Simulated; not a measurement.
# The complex C_Si-V_C (Si site 1) basal in SiC (P6_3mc) at charge +1, part 2 of 2

Wanted: the geometry of C_Si-V_C (Si site 1) basal at charge +1 in SiC (P6_3mc), and the states that it brings. We take a cell of 256 host atoms with 1 site emptied and 1 C put on a site of the host.

Plane-wave PAW DFT, LDA; relaxation and single points of a defect supercell at fixed charge in a uniform background.

So far. Step 2 (Relaxing the atoms, LDA): Among the atoms that came to bonding distance: C103–C163 1.54 Å (from 1.87); C167–C163 1.54 Å (from 1.87); C172–C163 1.53 Å (from 1.88).

## (3) Levels and charges at this geometry

Level of this step: plane-wave PAW DFT, LDA; single point of a charged defect supercell on the structure relaxed with LDA.

The relaxed structure is kept and the sampling changed to a 2×2×2 shifted mesh. This run also reports how far each state near the gap is spread, and the spin density at the nuclei.

The sampling is now a 2×2×2 shifted mesh.

Input file qp1_M1.point/input.yaml:

```yaml
crystal:
  checkpoint: "../qp1_M1.relax_smeared.run"
  host: checkpoint
total_charge: 1
basis:
  ecutwfc: 420
  xc_grid: 2
hamiltonian:
  xc: lda
kpoints:
  mp_grid: { grid: [2, 2, 2], shift: [0.5, 0.5, 0.5] }
magnetization:
  spin_polarized: true
  initial_magnetization: 1
  spin_locking: { lock_magnetization: hard }
scf:
  occupations: { method: fermi_dirac, width: 0.01 }
  max_iter: 100
output:
  forces: true
  eigenvalues: true
  charged_corrections:
    epsilon: [7.04, 7.04, 7.36]
    static_epsilon: [10.31, 10.31, 11.01]
    defect_position: [0.458333, 0.416667, 0.484448]
  eigenstates: { localisation: true }
  populations: true
  efg: {}
  band_densities: [{ bands: [v1, v1] }, { bands: [c1, c1] }]
  write_density: true
  write_potential: true
  volumetric_format: npy
  elf: true
checkpoint:
  write: "../qp1_M1.point.run"
  compress: false
  write_wavefunctions: false
  write_every: 100000
```

Launch:

```
dft run input.yaml --threads 12 --pin off --max-ram 56524MiB --backend cuda --events-out ev --progress --plain --runs-dir out
```

The program printed:

```text
crystal.checkpoint: the structure is that of <dir>, a `relax` run, at its step 7: its result, under lda at a charge of 1 e; 255 atoms read, 1 with a starting moment; this run starts in the magnetic or [...]
[...]
Crystal: 255 atoms, lattice volume = 2595.386 Å³
Basis set: ecut = 420 eV, 50773 PW (Γ), exchange–correlation on 180×180×270 points (8 copies of the dense FFT grid, shifted against one another)
Bands: 765, of which v1, the nominal top of the filled ones, is band 510 counted from 1 (509 counted from 0)
[...]
SCF iter   2: F=—  HF=-108549.421330 eV  |F-HF|=—  |Δ(HF+E_count)|=    1.68e2  Δρ=4.25e-2 (↑4.24e-2 ↓4.25e-2)  dr2=2.25e2  dr2_m=6.48e-2  M=1.000 μB ∫|m|=1.081 μB  β_m=0.47  ethr=3.10e-3  ⟨swp⟩=3.0  H [...]
[...]
SCF iter   5: F=—  HF=-108477.587959 eV  |F-HF|=—  |Δ(HF+E_count)|=   3.10e-2  Δρ=5.83e-4 (↑5.83e-4 ↓4.57e-4)  dr2=2.64e-2  dr2_m=4.94e-4  M=1.000 μB ∫|m|=1.092 μB  β_m=0.76  ethr=2.62e-5  ⟨swp⟩=5.0   [...]
SCF iter   6: F=—  HF=-108477.592095 eV  |F-HF|=—  |Δ(HF+E_count)|=   4.14e-3  Δρ=2.49e-4 (↑2.49e-4 ↓1.90e-4)  dr2=6.82e-3  dr2_m=6.98e-5  M=1.000 μB ∫|m|=1.087 μB  β_m=0.77  ethr=2.59e-6  ⟨swp⟩=3.9   [...]
[...]
SCF 1 converged in 10 iterations: F = -108477.591148 eV  dr2 = 7.23e-8
[...]
SCF converged after 10 iterations
[...]
spilling = 0.009727 (of n_electrons = 1019.000000)
--- Band densities, each state counted as filled ---
[...]
```

It took 47 s on 1 × NVIDIA GB200 with 12 threads of Arm Neoverse V2, shared host; peak memory 9.6 GiB; 7.6 min of CPU time.

Under LDA at a 2×2×2 shifted mesh the largest force component on this structure is 0.20 eV/Å, so it isn't at rest in these settings.

States next to the filling edge at the first k-point, on the run's own zero (eigenstates.tsv). The participation number counts the atoms that a state is spread over, of 255; bands count from 0.

```csv
spin,band,energy (eV),occupation,participation,largest share on,share
down,503,9.108,1.00,148.0,C95,0.02
down,504,9.115,1.00,154.2,C254,0.01
down,505,9.147,1.00,164.7,C196,0.01
down,506,9.171,1.00,168.2,C23,0.01
down,507,9.269,1.00,176.2,C53,0.01
down,508,9.329,1.00,132.5,C255,0.01
down,509,11.266,0.00,16.9,C163,0.18
down,510,11.470,0.00,16.7,C163,0.14
down,511,11.673,0.00,12.3,Si147,0.21
down,512,12.239,0.00,205.1,Si83,0.01
down,513,12.294,0.00,230.0,Si147,0.01
up,504,9.113,1.00,151.7,C254,0.01
up,505,9.145,1.00,164.5,C196,0.01
up,506,9.166,1.00,167.0,C23,0.01
up,507,9.267,1.00,175.8,C53,0.01
up,508,9.327,1.00,130.6,C255,0.01
up,509,10.900,1.00,8.2,C163,0.32
up,510,11.355,0.00,13.5,Si83,0.21
up,511,11.639,0.00,10.8,Si147,0.21
up,512,12.234,0.00,201.4,Si83,0.01
up,513,12.289,0.00,228.2,Si147,0.01
up,514,12.366,0.00,149.6,Si147,0.02
```

Under LDA at the first k-point of a 2×2×2 shifted mesh, the highest filled state is spin up, spread over 8 of 255 atoms, and the lowest empty one, 0.37 eV above it, is spin down, spread over 17 of 255 atoms.

The largest moments in the atoms' spheres: C163 0.19, Si83 0.02, C174 0.01, Si169 0.01, Si243 0.01, Si179 0.01 μB.

Contact couplings A = (2/3) μ0 ge μB gN μN ρs / (2S h), for each element's most abundant magnetic isotope:

```csv
atom,isotope,distance from the centre (Å),contact spin density (e/Å³),A (MHz)
Si243,29Si,3.87,0.439,-57.8
Si83,29Si,2.41,0.438,-57.7
Si179,29Si,3.87,0.431,-56.8
Si169,29Si,3.89,0.407,-53.5
C163,13C,1.44,0.168,28.0
C174,13C,5.39,0.0985,16.4
Si89,29Si,3.13,0.118,-15.6
Si153,29Si,3.13,0.116,-15.3
C247,13C,5.36,0.0881,14.7
C119,13C,5.36,0.0851,14.2
```

From the caveats of place-levels on the LDA run of this state at a 2×2×2 shifted mesh, each cut to its opening words:

- charge +1 (1 μB): it parts from the run at its places by a charge that spreads by about 2.1 Å along one vector (1.8 Å or more is wide), by its potential at epsilon [7.04, 7.04, [...]
- charge +1 (1 μB): it set out from the moments of a save, which an earlier run chose

## (4) What came out

* charge: +1
* total moment: 1.00 μB, locked in the input
* energy gained in the first finished relaxation of this state as set up: 10.20 eV, from the randomly displaced start
* largest displacement from the ideal sites: 0.50 Å
* atoms nearest to the centre: C 1.44, C 2.17, C 2.17, C 2.21, Si 2.40, Si 2.40, Si 2.41 Å
* highest filled state at the first k-point: spin up, spread over 8 of 255 atoms
* lowest empty state at the first k-point: 0.37 eV above it, spin down, spread over 17 of 255 atoms

At charge +1 the cell relaxes by 10.20 eV from its start (a figure that depends in part on that start) in its first finished relaxation; after the last one (LDA) atoms stand up to 0.50 Å from the ideal sites; at the first k-point the highest filled state is spread over 8 of 255 atoms and the lowest empty one lies 0.37 eV above it. place-levels (LDA) holds charge +1 at 1 μB. The energy fell by 10.203 eV from the randomly displaced start; against the sites as typed, C163 ends farthest off, by 0.50 Å, once the mean shift is taken out. Against a neutral run at the same places, place-levels reads the difference in charge as wide (2.11 Å where it is widest against the cell, wide from 1.84 Å); the carrier so read can be that of either run. Keep in mind: LDA makes the gap too small and tends to spread out bound carriers; force components of up to 0.20 eV/Å remain in a run at the final settings.

[Logs are printed without paths, hosts, clocks, repeated set-up lines and the standing remarks that a program may print on its own settings, such as how far it seeks lower states.]

[Hosts, paths, dates, database ids (printed as entryN), source tags and the programs' standing remarks are cut or masked in the printed files.]

[A defect's name tells the site on which it was built; relaxed atoms can leave that site.]

[For some hosts the program warned that the k-mesh of the response run may be too coarse for force constants and the static dielectric constant; such warnings are not shown here.]
